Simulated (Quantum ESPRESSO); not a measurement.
**BP (F-43m): modes at Γ and the response to a field**

Aim: the zone-centre modes of BP (F-43m).

Main program and level: Quantum ESPRESSO 7.5; DFT LDA, scalar-relativistic, plane waves, GBRV ultrasoft pseudopotentials.

Experimental background.

For BP, zinc blende (metal-flux-grown single crystal, 100 K), “Thermal expansion coefficients of high thermal conducting BAs and BP materials” (2019, arxiv:1906.04101) gives, by single-crystal XRD (Mo K-alpha): lattice constant a (cubic a at 100 K) 4.5383 ± 0.0008 Å.

“Boron phosphide under pressure: in situ study by Raman scattering and X-ray diffraction” (2015, arxiv:1505.05714) reports for BP, zinc blende, by Raman scattering, 514.5 nm, backscattering (synthetic BP; powder or crystal not specified, 300 K): Raman mode (TO at Gamma (T2), ambient spectrum) 794 cm⁻¹ [very weak band; the pressure fit in the same paper quotes about 797 cm-1].

This is a report of a sequence of runs, with most program output left out.

### Step 1. The starting structure

It takes space group F-43m (No. 216, cubic). The conventional cell has a = 4.538 Å, b = 4.538 Å, c = 4.538 Å, α = 90.00°, β = 90.00°, γ = 90.00°. B has 4 P at 1.97 Å nearest. Nearest to P lie 4 B at 1.97 Å. Farther neighbours are not listed.

### Step 2. A first look

Before anything dear is run, a loose run with smearing shows whether this is a metal and how far the cell is from rest.

Contents of probe.in:

```
&CONTROL
  calculation = 'scf'
  prefix      = 'x'
  outdir      = './tmp'
  pseudo_dir  = './pseudo'
  tprnfor     = .true.
  tstress     = .true.
  verbosity   = 'high'
/
&SYSTEM
  ibrav       = 2
  celldm(1)   = 8.57557715
  nat         = 2
  ntyp        = 2
  ecutwfc     = 50.0
  ecutrho     = 400.0
  occupations = 'smearing'
  smearing    = 'gaussian'
  degauss     = 0.01
/
&ELECTRONS
  conv_thr         = 1.0d-07
  mixing_beta      = 0.7
  electron_maxstep = 100
/
ATOMIC_SPECIES
 B      10.8100  B.upf
 P      30.9738  P.upf
ATOMIC_POSITIONS crystal
 B      0.000000000   0.000000000   0.000000000
 P      0.250000000   0.250000000   0.250000000
K_POINTS automatic
 6 6 6 0 0 0
```

On the command line:

```sh
> OMP_NUM_THREADS=1 mpirun -n 4 pw.x -nk 4 -in probe.in > probe.out
```

The job ended after 1.6 s (4 MPI ranks of Arm Neoverse V2, shared host).

This step gave:

```
volume per atom   : 11.68 Å³
pressure          : -4.82 GPa
gap on the k-mesh : 1.297 eV
```

A gap of 1.3 eV opens on this mesh, so the crystal is taken as an insulator; the start stands at -4.8 GPa.

### Step 3. Relaxing the cell and atoms

The relaxation runs at a cutoff a fifth above that of the response, since stress converges more slowly with the basis than frequencies do. Forces and stress are brought to rest with tight thresholds.

Contents of relax.in:

```
&CONTROL
  calculation   = 'vc-relax'
  prefix        = 'x'
  outdir        = './tmp'
  pseudo_dir    = './pseudo'
  tprnfor       = .true.
  tstress       = .true.
  forc_conv_thr = 2.0d-05
  etot_conv_thr = 1.0d-07
  nstep         = 40
/
&SYSTEM
  ibrav       = 2
  celldm(1)   = 8.57557715
  nat         = 2
  ntyp        = 2
  ecutwfc     = 60
  ecutrho     = 480.0
  occupations = 'fixed'
  nbnd        = 6
/
&ELECTRONS
  conv_thr         = 1.0d-11
  mixing_beta      = 0.7
  electron_maxstep = 100
/
&IONS
/
&CELL
  press_conv_thr = 0.2
/
ATOMIC_SPECIES
 B      10.8100  B.upf
 P      30.9738  P.upf
ATOMIC_POSITIONS crystal
 B      0.000000000   0.000000000   0.000000000
 P      0.250000000   0.250000000   0.250000000
K_POINTS automatic
 10 10 10 0 0 0
```

On the command line:

```sh
> OMP_NUM_THREADS=1 mpirun -n 4 pw.x -nk 4 -in relax.in > relax.out
```

It took 12 s on 4 MPI ranks; 47 s of CPU time.

Step by step:

```csv
step,energy less that of the first step (eV),largest force (eV/Å),pressure (GPa),volume (Å³)
1,0.0000,0.0000,-4.97,23.36
2,-0.0107,0.0000,-0.79,22.78
3,-0.0109,0.0000,0.03,22.67
4,-0.0109,0.0000,0.00,22.67
5,-0.0107,0.0000,0.00,22.67
```

```csv
"conventional cell, symmetrised",before,after,change
a (Å),4.538,4.493,-1.0 %
b (Å),4.538,4.493,-1.0 %
c (Å),4.538,4.493,-1.0 %
volume (Å³/atom),11.68,11.34,-3.0 %
```

Final coordinates:

```
CELL_PARAMETERS angstrom
-2.24642 0.00000 2.24642
0.00000 2.24642 2.24642
-2.24642 2.24642 0.00000
ATOMIC_POSITIONS crystal
B 0.00000 0.00000 0.00000
P 0.25000 0.25000 0.25000
```

The last row of the table of steps is pw.x's closing run on a basis chosen anew for the final cell, so its energy can jump.

Numbers from this step:

* volume per atom: 11.34 Å³
* pressure: -0.002 GPa
* gap on the k-mesh: 1.150 eV

The volume changes by -3.0 % from the cell with which this run began.

### Step 4. Self-consistent run for the response

Perturbation theory inherits every error of the wavefunctions, so the threshold is set near the limit of the arithmetic. With a gap, occupations are fixed, which also allows the response to an electric field.

Contents of scf.in:

```
&CONTROL
  calculation = 'scf'
  prefix      = 'x'
  outdir      = './tmp'
  pseudo_dir  = './pseudo'
  tprnfor     = .true.
  tstress     = .true.
/
&SYSTEM
  ibrav       = 2
  celldm(1)   = 8.49025228
  nat         = 2
  ntyp        = 2
  ecutwfc     = 50.0
  ecutrho     = 400.0
  occupations = 'fixed'
  nbnd        = 6
/
&ELECTRONS
  conv_thr         = 1.0d-12
  mixing_beta      = 0.7
  electron_maxstep = 100
/
ATOMIC_SPECIES
 B      10.8100  B.upf
 P      30.9738  P.upf
ATOMIC_POSITIONS crystal
 B      0.000000000   0.000000000   0.000000000
 P      0.250000000   0.250000000   0.250000000
K_POINTS automatic
 12 12 12 0 0 0
```

On the command line:

```sh
> OMP_NUM_THREADS=1 mpirun -n 4 pw.x -nk 4 -in scf.in > scf.out
```

The job ended after 4 s (4 MPI ranks).

This step gave:

```yaml
pressure: 0.02 GPa
gap_on_the_k_mesh: 1.144 eV
```

The cell stands at 0.02 GPa, close enough for phonons.

### Step 5. Zone-centre response

At q = 0 one unit cell holds all displacements; symmetry groups them into irreducible representations that are solved one by one. The response to a field gives ε∞ and the Born charges, which polar modes need.

Contents of ph.in:

```
phonons
&INPUTPH
  prefix = 'x'
  outdir = './tmp'
  fildyn = 'g.dyn'
  tr2_ph = 1.0d-18
  epsil  = .true.
/
0.000000000000 0.000000000000 0.000000000000
```

On the command line:

```sh
> OMP_NUM_THREADS=1 mpirun -n 4 ph.x -nk 4 -in ph.in > ph.out
```

It took 37 s on 4 MPI ranks; 2.4 min of CPU time.

This step gave:

```yaml
miss_of_the_charge_sum_rule: 0.004070 e
largest_acoustic_frequency_at_the_zone_centre_before_the_sum_rule: -7.04 cm⁻¹
highest_optical_zone_centre_mode_no_lo_to_term: 820.6 cm⁻¹
lowest_optical_zone_centre_mode: 820.6 cm⁻¹
mean_high_frequency_dielectric_constant: 9.214
largest_born_charge_in_size_third_of_the_trace: 0.6302 e
```

Born charge (rows field, columns displacement), before the sum rule (e), principal values of the symmetric part by kind of site:

```csv
atom,atoms with these values,low,middle,high,mean
B1,1,-0.6302,-0.6302,-0.6302,-0.6302
P2,1,0.6262,0.6262,0.6262,0.6262
```

In full for B1:

```
-0.6302  0.0000  0.0000
 0.0000 -0.6302  0.0000
 0.0000  0.0000 -0.6302
```

High-frequency dielectric tensor:

```
9.21 0.00 0.00
0.00 9.21 0.00
0.00 0.00 9.21
```

The acoustic modes at Γ come out as far as 7.0 cm⁻¹ from zero, where they should vanish, a small numerical error; the Born charges miss their sum rule by 0.0041 e, which is good.

### Step 6. Modes with the sum rule

A rigid shift of the crystal must cost nothing, but grids and finite bases break this; the acoustic sum rule is imposed before the matrix is diagonalised again. With Born charges the intensities follow, and the static dielectric tensor.

Contents of dynmat.in:

```
&INPUT
  fildyn = 'g.dyn'
  asr    = 'simple'
  fileig = 'dynmat.eig'
  lperm  = .true.
/
```

On the command line:

```sh
> dynmat.x -in dynmat.in > dynmat.out
```

Run time: 0.46 s. Hardware: 1 thread.

This step gave:

| Item | Value |
| --- | --- |
| highest optical zone-centre mode (no LO-TO term) | 820.7 cm⁻¹ |
| lowest optical zone-centre mode | 820.7 cm⁻¹ |
| mean static dielectric constant | 9.373 |

Unit eigenvectors of the mass-weighted matrix after the sum rule; no LO-TO term. Modes at Γ, with each element's share of the kinetic energy:

```csv
mode,frequency (cm⁻¹),symmetry,B %,P %
1,0.0,acoustic,26,74
2,0.0,acoustic,26,74
3,0.0,acoustic,26,74
4,820.7,T2,74,26
5,820.7,T2,74,26
6,820.7,T2,74,26
```

Displacements in mode 5 (820.7 cm⁻¹), the largest set to 1:
```
B1   0.00  0.00  1.00
P2   0.00  0.00 -0.35
```

Degenerate modes summed, no LO-TO term. Lines of the infrared spectrum (strongest = 100):

```csv
position (cm⁻¹),lines merged,label,"IR intensity, relative"
821,3,T2,100
```

Static dielectric tensor (ions relaxed, fixed cell):

```
9.37 0.00 0.00
0.00 9.37 0.00
0.00 0.00 9.37
```

The rule moves no optical mode by more than 0.1 cm⁻¹.

### Step 7. The LO-TO splitting (1 0 0)

A longitudinal polar mode sets up a macroscopic field that stiffens it; the term hangs on the direction from which q goes to zero.

Contents of dynmat.in:

```
&INPUT
  fildyn = 'g.dyn'
  asr    = 'simple'
  fileig = 'dynmat.eig'
  q(1)   = 1.0
  q(2)   = 0.0
  q(3)   = 0.0
/
```

On the command line:

```sh
> dynmat.x -in dynmat.in > dynmat.out
```

Wall time 0.46 s (1 thread).

Read from the output:

* highest mode moved by the LO-TO term: 827.7 cm⁻¹

Zone-centre frequencies as printed; negative means imaginary. Modes:

```csv
mode,frequency (cm⁻¹)
1,0
2,0
3,0
4,820.7
5,820.7
6,827.7
```

The field moves one mode, from 821 to 828 cm⁻¹; the others stay.

### Step 8. Results

```
space group after relaxation                                           : F-43m
volume per atom                                                        : 11.3 Å³
gap on the k-mesh                                                      : 1.14 eV
highest optical zone-centre mode (no LO-TO term)                       : 820.7 cm⁻¹
highest mode moved by the LO-TO term                                   : 827.7 cm⁻¹
mean high-frequency dielectric constant                                : 9.21
largest Born charge in size (third of the trace)                       : 0.630 e
mean static dielectric constant                                        : 9.37
imaginary optical modes at the zone centre (no q mesh in this session) : none
```

At the LDA level the optical modes of BP (F-43m) at the zone centre (no LO-TO term) lie at 821 cm⁻¹. Along the directions run, the highest mode that the macroscopic field moves lies at 828 cm⁻¹. Lattice motion raises the mean dielectric constant from 9.214 to 9.373. The Lyddane-Sachs-Teller relation holds: (ωLO/ωTO)² is 1.02 and ε₀/ε∞ is 1.02. These are harmonic frequencies at zero temperature: anharmonic shifts and linewidths and thermal expansion are left out.

Comparison with the measured values:

| quantity | measured | LDA GBRV ultrasoft, Quantum ESPRESSO |
| --- | --- | --- |
| lattice constant a (Å) | 4.5383 | 4.493 (-1.0 %) |
| Raman mode, TO at Gamma (T2), ambient … (cm⁻¹) | 794 | 821 (+3.4 %) |

Measured values from arxiv:1906.04101 (2019) and arxiv:1505.05714 (2015).

**Verdict.** The lattice constant a is off by -1.0 %: fair agreement. The Raman mode is off by +3.4 %: fair agreement. The grades are ours: good and fair within 0.7 and 1.5 % for the lattice constant a and 3 and 7 % for the Raman mode. For lattice constants and Raman mode the calculation has a static lattice, without zero-point motion or thermal expansion (measured at up to 300 K).

[Host names and launcher messages were left out of these logs when they were recorded.]

[Logs are printed without paths, hosts, clocks, repeated set-up lines and the standing remarks that a program may print on its own settings, such as how far it seeks lower states.]

[Hosts, paths, dates, database ids (printed as entryN), source tags and the programs' standing remarks are cut or masked in the printed files.]
